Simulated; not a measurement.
# Lattice dynamics of GaAs (F-43m)

Task: relax GaAs (F-43m), then find its harmonic phonons.

Method: DFT PBE, scalar-relativistic, plane waves, PAW.

The experiments to compare with:

For GaAs, zincblende (commercial semi-insulating (001) wafer, relaxed), “Investigation of Radiation Effect on Structural and Optical Properties of GaAs under High-Energy Electron Irradiation” (2022, pmc:9457441) gives, by high-resolution XRD, reciprocal space mapping: lattice constant a (cubic a from (004) reciprocal space maps; peak position was aligned …) 5.653 Å [Peak position aligned to 66.049 deg for all samples, so the value is effectively fixed by …].

“Evidence of valence band perturbations in GaAsN/GaAs(001): A combined variable-angle spectroscopic ellipsometry and modulated photoreflectance investigation” (2008, arxiv:0805.2212) reports for GaAs, zincblende, by modulated photoreflectance, low-field lineshape fit (semi-insulating GaAs(001) reference substrate, 300 K): band gap (direct gap E0 at Gamma from PR) 1.418 ± 0.005 eV.

This is a report of a sequence of runs, with most program output left out.

### Step 1. The starting structure

Symmetry: F-43m, No. 216, cubic system. Conventional cell: a = 5.654 Å, b = 5.654 Å, c = 5.654 Å, α = 90.00°, β = 90.00°, γ = 90.00°. Nearest to Ga lie 4 As at 2.45 Å. As has 4 Ga at 2.45 Å nearest. Farther neighbours are not listed.

### Step 2. Bringing the structure to rest

The cell and atoms are relaxed, since residual forces and stress would shift the frequencies.

Contents of input.yaml:

```yaml
crystal:
  lattice:
    - [0.0, 2.82685, 2.82685]
    - [2.82685, 0.0, 2.82685]
    - [2.82685, 2.82685, 0.0]
  atoms:
    - { symbol: Ga, position: [0.0, 0.0, 0.0] }
    - { symbol: As, position: [0.25, 0.25, 0.25] }
kpoints:
  mp_grid: { grid: [10, 10, 10] }
hamiltonian:
  xc: pbe
scf:
  occupations: { method: gaussian, width: 0.02 }
output:
  forces: true
  stress: true
  eigenvalues: true
relax:
  adjacent_minimum: "off"
  f_tol: 0.005
  max_steps: 80
  cell: { stress_tol: 0.05 }
```

Run with:

```console
$ dft run input.yaml --threads 4 --pin off --max-ram 7168MiB --backend cpu --events-out ev --progress --plain --runs-dir out
```

Wall time 2.5 s (4 threads of AMD EPYC 9R45, shared host); peak memory 0.49 GiB; 8.5 s of CPU time.

Relaxation path:

| step | energy less that of the first step (eV) | largest force component (eV/Å) | pressure (GPa) | volume (Å³) |
| --- | --- | --- | --- | --- |
| 1 | 0.0000 | 0.0000 | 3.29 | 45.18 |
| 2 | -0.0206 | 0.0000 | 0.61 | 46.94 |
| 3 | -0.0214 | 0.0000 | 0.05 | 47.37 |
| 4* | -0.0218 | 0.0000 | 0.05 | 47.37 |
| 5 | -0.0218 | 0.0000 | 0.00 | 47.41 |
| 6* | -0.0218 | 0.0000 | 0.00 | 47.41 |

Relaxation steps marked * repeat the geometry before them on a plane-wave basis chosen anew for their cell, so energy and pressure can jump there.

Forces are held to the 24 operations that the run works with; a distortion that breaks them can't arise in this run.

| conventional cell, symmetrised | before | after | change |
| --- | --- | --- | --- |
| a (Å) | 5.654 | 5.745 | +1.6 % |
| b (Å) | 5.654 | 5.745 | +1.6 % |
| c (Å) | 5.654 | 5.745 | +1.6 % |
| volume (Å³/atom) | 22.59 | 23.70 | +4.9 % |

The relaxed structure:

```xyz
2
Lattice="0.0000 2.8725 2.8725 2.8725 0.0000 2.8725 2.8725 2.8725 0.0000" Properties=species:S:1:pos:R:3 pbc="T T T"
Ga    0.0000    0.0000    0.0000
As    1.4363    1.4363    1.4363
```

This step gave:

```
pressure           : 0.001277 GPa
gap on the k-mesh  : 0.1616 eV
volume per atom    : 23.70 Å³
direct gap on mesh : 0.1616 eV
```

In this step the volume went from 22.59 to 23.70 Å³/atom.

### Step 3. Tight relaxation

Phonons need a cell at rest on their own settings, so the relaxation is repeated with tight tolerances on forces and stress on the k mesh and occupations of the first response run.

input.yaml, the sections that differ from step 2:

```yaml
crystal:
  lattice:
    - [0.0, 2.8725445704, 2.8725445704]
    - [2.8725445704, 0.0, 2.8725445704]
    - [2.8725445704, 2.8725445704, 0.0]
  atoms:
    - { symbol: Ga, position: [0.0, 0.0, 0.0] }
    - { symbol: As, position: [0.25, 0.25, 0.25] }
kpoints:
  mp_grid: { grid: [12, 12, 12] }
relax:
  adjacent_minimum: "off"
  f_tol: 0.001
  max_steps: 60
  cell: { stress_tol: 0.01 }
# hamiltonian, scf, output: as in step 2
```

Wall time 1.8 s (4 threads); peak memory 0.47 GiB; 6.2 s of CPU time.

Little changed from the start: no atom moved by 0.005 Å and no cell edge by 0.1 %.

Numbers from this step:

```yaml
pressure: 0.002168 GPa
gap_on_the_k_mesh: 0.1607 eV
volume_per_atom: 23.71 Å³
direct_gap_on_mesh: 0.1607 eV
```

The forces vanish by symmetry and the pressure is 0.002 GPa, within the tolerances set. The cell now holds 23.71 Å³/atom.

### Step 4. Linear response at the zone centre

The zone centre comes first: it holds the modes that light can see, as far as symmetry allows. No field response is asked.

input.yaml, the sections that differ from step 3:

```yaml
crystal:
  lattice:
    - [0.0, 2.8726941125, 2.8726941125]
    - [2.8726941125, 0.0, 2.8726941125]
    - [2.8726941125, 2.8726941125, 0.0]
  atoms:
    - { symbol: Ga, position: [0.0, 0.0, 0.0] }
    - { symbol: As, position: [0.25, 0.25, 0.25] }
output:
  eigenvalues: true
phonons:
  method: dfpt
# kpoints, hamiltonian, scf: as in step 3
# relax: removed
```

Wall time 4.7 s (4 threads); peak memory 0.77 GiB.

Numbers from this step:

```yaml
sum_rule_residual_before_enforcement: 1.06e-5 eV/Å²
point_group: -43m
highest_optical_mode_at_the_zone_centre_no_lo_to_term: 251.9 cm⁻¹
lowest_optical_zone_centre_mode: 251.9 cm⁻¹
```

Without the LO-TO term. Patterns of degenerate modes are one choice out of their space. Modes at Γ, with each element's share of the kinetic energy:

| mode | frequency (cm⁻¹) | symmetry | Ga % | As % |
| --- | --- | --- | --- | --- |
| 1 | 0.0 | acoustic | 48 | 52 |
| 2 | 0.0 | acoustic | 48 | 52 |
| 3 | 0.0 | acoustic | 48 | 52 |
| 4 | 251.9 | T2 | 52 | 48 |
| 5 | 251.9 | T2 | 52 | 48 |
| 6 | 251.9 | T2 | 52 | 48 |

Displacements in mode 4 (251.9 cm⁻¹), the largest set to 1:
```
Ga1  0.00  0.00  1.00
As2  0.00  0.00 -0.93
```

Before it was imposed, the acoustic sum rule was missed by 1.1e-5 eV/Å². Small misses are needed for a sound result but don't prove that mesh and cutoff are converged. The lowest optical mode is real, 252 cm⁻¹.

### Step 5. Response at finite wavevector

Stability and thermal properties need the whole zone. Linear response on a 4×4×4 q mesh gives force constants as far as a supercell of that size would.

Edit input.yaml of step 4 so:

```diff
@@ -18 +18,8 @@
   method: dfpt
+  qmesh: [4, 4, 4]
+  temperatures: { t_max: 1000, t_step: 50 }
+  qpath:
+    path:
+      - [[0.0, 0.0, 0.0], [-0.5, -0.5, 0.0], [-0.375, -0.375, 0.25]]
+      - [[-0.375, 0.0, 0.375], [0.0, 0.0, 0.0], [0.0, 0.0, 0.5], [-0.5, -0.25, 0.25], [-0.5, -0.5, 0.0]]
+    npoints: 10
```

Wall time 2.3 min (4 threads); peak memory 3.5 GiB.

This step gave:

| Item | Value |
| --- | --- |
| sum-rule residual before enforcement | 6.81e-6 eV/Å² |
| lowest frequency on the path | 0 cm⁻¹ |
| highest frequency on the path or at a solved wavevector | 268.9 cm⁻¹ |
| mean frequency | 170.3 cm⁻¹ |
| Debye temperature (second moment) | 345 K |
| logarithmic mean frequency | 149.9 cm⁻¹ |
| lowest mode on the q mesh (acoustic modes at Γ apart) | 49.47 cm⁻¹ |
| zero-point energy per atom | 31.67 meV |
| heat capacity at 300 K | 23.38 J/(mol atoms K) |
| vibrational entropy at 300 K | 33.97 J/(mol atoms K) |

Frequencies (cm⁻¹) solved at each irreducible wavevector; negative means imaginary. Frequencies by wavevector, by row:

| q in reciprocal lattice units | star | mode 1 | mode 2 | mode 3 | mode 4 | mode 5 | mode 6 |
| --- | --- | --- | --- | --- | --- | --- | --- |
| 0 0 0 | 1 | 0 | 0 | 0 | 251.9 | 251.9 | 251.9 |
| 0 0 0.25 | 8 | 49.5 | 49.5 | 121.3 | 245.2 | 245.2 | 257 |
| 0 0 -0.5 | 4 | 59.7 | 59.7 | 197.3 | 219.6 | 243.2 | 243.2 |
| 0 0.25 0.25 | 6 | 66 | 66 | 123.4 | 237.6 | 237.6 | 261.1 |
| 0 0.25 -0.5 | 24 | 73.1 | 96.5 | 168 | 218.5 | 235.9 | 247.6 |
| 0 0.25 -0.25 | 12 | 70 | 96 | 150.2 | 219.6 | 238.1 | 252.5 |
| 0 -0.5 -0.5 | 3 | 74.7 | 74.7 | 207.3 | 223.6 | 234.2 | 234.2 |
| 0.25 -0.5 -0.25 | 6 | 91.8 | 104.1 | 184.3 | 191.8 | 234.8 | 246.7 |

Interpolated from a 4×4×4 q mesh, with the LO-TO term (at Γ the limit along the path; where Γ stands inside the path, tables give the limit on arrival). The phonon branches at the labelled points (cm⁻¹):

| point | branch 1 | branch 2 | branch 3 | branch 4 | branch 5 | branch 6 |
| --- | --- | --- | --- | --- | --- | --- |
| Γ | 0 | 0 | 0 | 252 | 252 | 269 |
| halfway | 66 | 66 | 123 | 238 | 238 | 261 |
| X | 75 | 75 | 207 | 224 | 234 | 234 |
| halfway | 77 | 84 | 200 | 215 | 234 | 240 |
| U | 79 | 96 | 188 | 202 | 234 | 248 |
| jump to K | 79 | 96 | 188 | 202 | 234 | 248 |
| halfway | 57 | 84 | 125 | 239 | 242 | 253 |
| Γ | 0 | 0 | 0 | 252 | 252 | 269 |
| halfway | 50 | 50 | 121 | 245 | 245 | 257 |
| L | 60 | 60 | 197 | 220 | 243 | 243 |
| halfway | 76 | 92 | 176 | 208 | 238 | 248 |
| W | 92 | 104 | 184 | 192 | 235 | 247 |
| halfway | 83 | 88 | 195 | 208 | 235 | 242 |
| X | 75 | 75 | 207 | 224 | 234 | 234 |

Tetrahedra on a 20×20×20 mesh, mean over bins of 5 cm-1. Interpolated from a 4×4×4 q mesh. The phonon density of states by wavenumber; read off at these points:

| wavenumber (cm⁻¹) | phonon density of states (1/cm⁻¹/cell) |
| --- | --- |
| 2 | 1.0e-5 |
| 18 | 6.3e-4 |
| 28 | 0.00178 |
| 42 | 0.0052 |
| 52 | 0.0107 |
| 68 | 0.0376 |
| 78 | 0.0658 |
| 92 | 0.0364 |
| 102 | 0.0087 |
| 118 | 0.00338 |
| 128 | 0.00456 |
| 142 | 0.00707 |
| 152 | 0.00974 |
| 168 | 0.0178 |
| 172 | 0.0280 |
| 178 | 0.0251 |
| 192 | 0.00652 |
| 202 | 0.0188 |
| 218 | 0.0233 |
| 228 | 0.0196 |
| 238 | 0.127 |
| 242 | 0.0902 |
| 248 | 0.132 |
| 252 | 0.0422 |
| 268 | 0.00513 |

The partial phonon density of states has structure finer than the step of the table below, so its rows give means over 10 cm⁻¹, whole bins alone (the curve runs from -10 to 287 cm⁻¹). Peaks (cm⁻¹: height): As 75.9: 0.0257, 174.8: 0.0183, 236.4: 0.0645, 247.6: 0.0703; Ga 77.7: 0.0335, 174.8: 0.0135, 217.7: 0.0156, 236.4: 0.0547, 247.6: 0.0523.

Phonopy on the run's constants, 17x17x17 mesh, Gaussian sigma 2.1 cm-1. Interpolated from a 4×4×4 q mesh. Partial phonon density of states against wavenumber; means over each step; values in 1/cm⁻¹/cell:

| wavenumber (cm⁻¹) | As | Ga |
| --- | --- | --- |
| 0 | 3.1e-5 | 2.9e-5 |
| 10 | 1.2e-4 | 1.1e-4 |
| 20 | 3.7e-4 | 3.5e-4 |
| 30 | 0.00130 | 0.00124 |
| 40 | 0.00230 | 0.00228 |
| 50 | 0.00454 | 0.00467 |
| 60 | 0.0126 | 0.0137 |
| 70 | 0.0198 | 0.0236 |
| 80 | 0.0234 | 0.0309 |
| 90 | 0.0163 | 0.0229 |
| 100 | 0.0107 | 0.0153 |
| 110 | 0.00170 | 0.00162 |
| 120 | 0.00198 | 0.00180 |
| 130 | 0.00252 | 0.00229 |
| 140 | 0.00349 | 0.00315 |
| 150 | 0.00481 | 0.00429 |
| 160 | 0.00684 | 0.00591 |
| 170 | 0.0123 | 0.00960 |
| 180 | 0.0127 | 0.00776 |
| 190 | 0.00623 | 0.00310 |
| 200 | 0.00594 | 0.00857 |
| 210 | 0.00866 | 0.0126 |
| 220 | 0.00941 | 0.0124 |
| 230 | 0.0215 | 0.0197 |
| 240 | 0.0566 | 0.0486 |
| 250 | 0.0469 | 0.0360 |
| 260 | 0.00570 | 0.00596 |
| 270 | 0.00139 | 0.00152 |
| 280 | 9.0e-7 | 9.0e-7 |

Second derivatives of the energy by pair, one row for each kind of neighbour of each atom listed. Each entry sums the pair over the periodic images of the supercell that the q mesh stands for, and in a polar crystal it holds the long-range dipole part too. Force constants by pair, by row:

| atom | neighbour | distance (Å) | third of the trace (eV/Å²) | along the pair's line (eV/Å²) |
| --- | --- | --- | --- | --- |
| Ga1 | itself | 0 | 8.412 | – |
| Ga1 | As | 2.488 | -2.151 | -5.178 |
| Ga1 | Ga | 4.063 | 0.046 | -0.4171 |
| Ga1 | As | 4.764 | 0.0045 | 0.0596 |
| Ga1 | Ga | 5.745 | -0.0189 | -0.0406 |
| Ga1 | As | 6.261 | -0.0171 | 0.1137 |
| Ga1 | Ga | 7.037 | -0.0231 | -0.0615 |
| Ga1 | As | 7.463 | 0.0092 | 0.0178 |
| Ga1 | As | 7.463 | 0.0111 | 0.018 |
| As2 | itself | 0 | 9.963 | – |
| As2 | Ga | 2.488 | -2.151 | -5.178 |
| As2 | As | 4.063 | -0.0958 | -0.4392 |
| As2 | Ga | 4.764 | 0.0045 | 0.0596 |
| As2 | As | 5.745 | -0.0057 | -0.0131 |
| As2 | Ga | 6.261 | -0.0171 | 0.1137 |
| As2 | As | 7.037 | -0.0061 | -0.0224 |
| As2 | Ga | 7.463 | 0.0092 | 0.0178 |
| As2 | Ga | 7.463 | 0.0111 | 0.018 |

Harmonic thermodynamic functions per atom, from the density of states. Interpolated from a 4×4×4 q mesh. Thermodynamic functions, by row:

| T (K) | F_vib (meV/atom) | S (J/mol-atom/K) | C_V (J/mol-atom/K) |
| --- | --- | --- | --- |
| 0 | 31.67 | 0 | 0 |
| 50 | 31.04 | 3.95 | 7.292 |
| 100 | 27 | 11.7 | 15.38 |
| 200 | 7.68 | 24.8 | 21.67 |
| 300 | -23.04 | 33.97 | 23.38 |
| 400 | -61.94 | 40.8 | 24.04 |
| 500 | -107.1 | 46.2 | 24.36 |
| 600 | -157.4 | 50.66 | 24.54 |
| 700 | -211.9 | 54.45 | 24.64 |
| 800 | -270.1 | 57.75 | 24.71 |
| 900 | -331.5 | 60.66 | 24.76 |
| 1000 | -395.7 | 63.27 | 24.79 |

Harmonic mean-square displacement, third of the trace. Interpolated from a 4×4×4 q mesh. Mean square displacements, by row:

| T (K) | Ga1 U_eq (Å²) | As2 U_eq (Å²) |
| --- | --- | --- |
| 0 | 0.00197 | 0.0017 |
| 100 | 0.00368 | 0.00312 |
| 300 | 0.00965 | 0.00809 |
| 600 | 0.01901 | 0.01592 |

Symmetry leaves 8 wavevectors to solve. The lowest mode among them, the acoustic zeros apart, lies at q = (0, 0, 0.25) and is real, 49.5 cm⁻¹.

### Step 6. What came out

```
space group after relaxation (within 0.01 Å)            : F-43m
volume per atom                                         : 23.7 Å³
gap on the k-mesh                                       : 0.161 eV
highest optical mode at the zone centre (no LO-TO term) : 252 cm⁻¹
lowest optical zone-centre mode                         : 252 cm⁻¹
lowest mode on the q mesh (acoustic modes at Γ apart)   : 49.5 cm⁻¹
highest frequency on the path or at a solved wavevector : 269 cm⁻¹
zero-point energy per atom                              : 31.7 meV
heat capacity at 300 K                                  : 23.4 J/(mol atoms K)
vibrational entropy at 300 K                            : 34.0 J/(mol atoms K)
Debye temperature (second moment)                       : 345 K
imaginary modes on the 4×4×4 q mesh                     : none
```

**Reading.** The structure is a minimum as far as tested: no mode is imaginary at the 8 irreducible wavevectors of the 4×4×4 mesh, and the softest away from the acoustic zeros lies at 49 cm⁻¹. Without the field, the optical modes at Γ form one degenerate level at 252 cm⁻¹. The program warns that the interpolation holds no quadrupole term, so branches close to Γ can be off in this crystal. These are harmonic frequencies at zero temperature: anharmonic shifts, linewidths and thermal expansion are left out.

Calculation against experiment:

| quantity | measured | PBE, PAW |
| --- | --- | --- |
| lattice constant a (Å) | 5.653 | 5.745 (+1.6 %) |
| band gap (direct gap) (eV) | 1.418 | 0.16 (-1.26 eV) |

Measured values from pmc:9457441 (2022) and arxiv:0805.2212 (2008).

How well it matches: The lattice constant a is off by +1.6 %: a clear miss. The band gap is off by -1.26 eV: a clear miss. Local and semilocal functionals usually give gaps below the measured ones. An optical gap can lie under the band gap by the exciton's binding. Zero-point and thermal motion shift the measured gap. The grades are ours: good and fair within 0.7 and 1.5 % for the lattice constant a. Zero-point motion and thermal expansion are not in the computed lattice constants. As a rule both would widen the computed cell, so the excess over experiment is if anything larger than shown.

[Logs are printed without paths, hosts, clocks, repeated set-up lines and the standing remarks that a program may print on its own settings, such as how far it seeks lower states.]

[Hosts, paths, dates, database ids (printed as entryN), source tags and the programs' standing remarks are cut or masked in the printed files.]
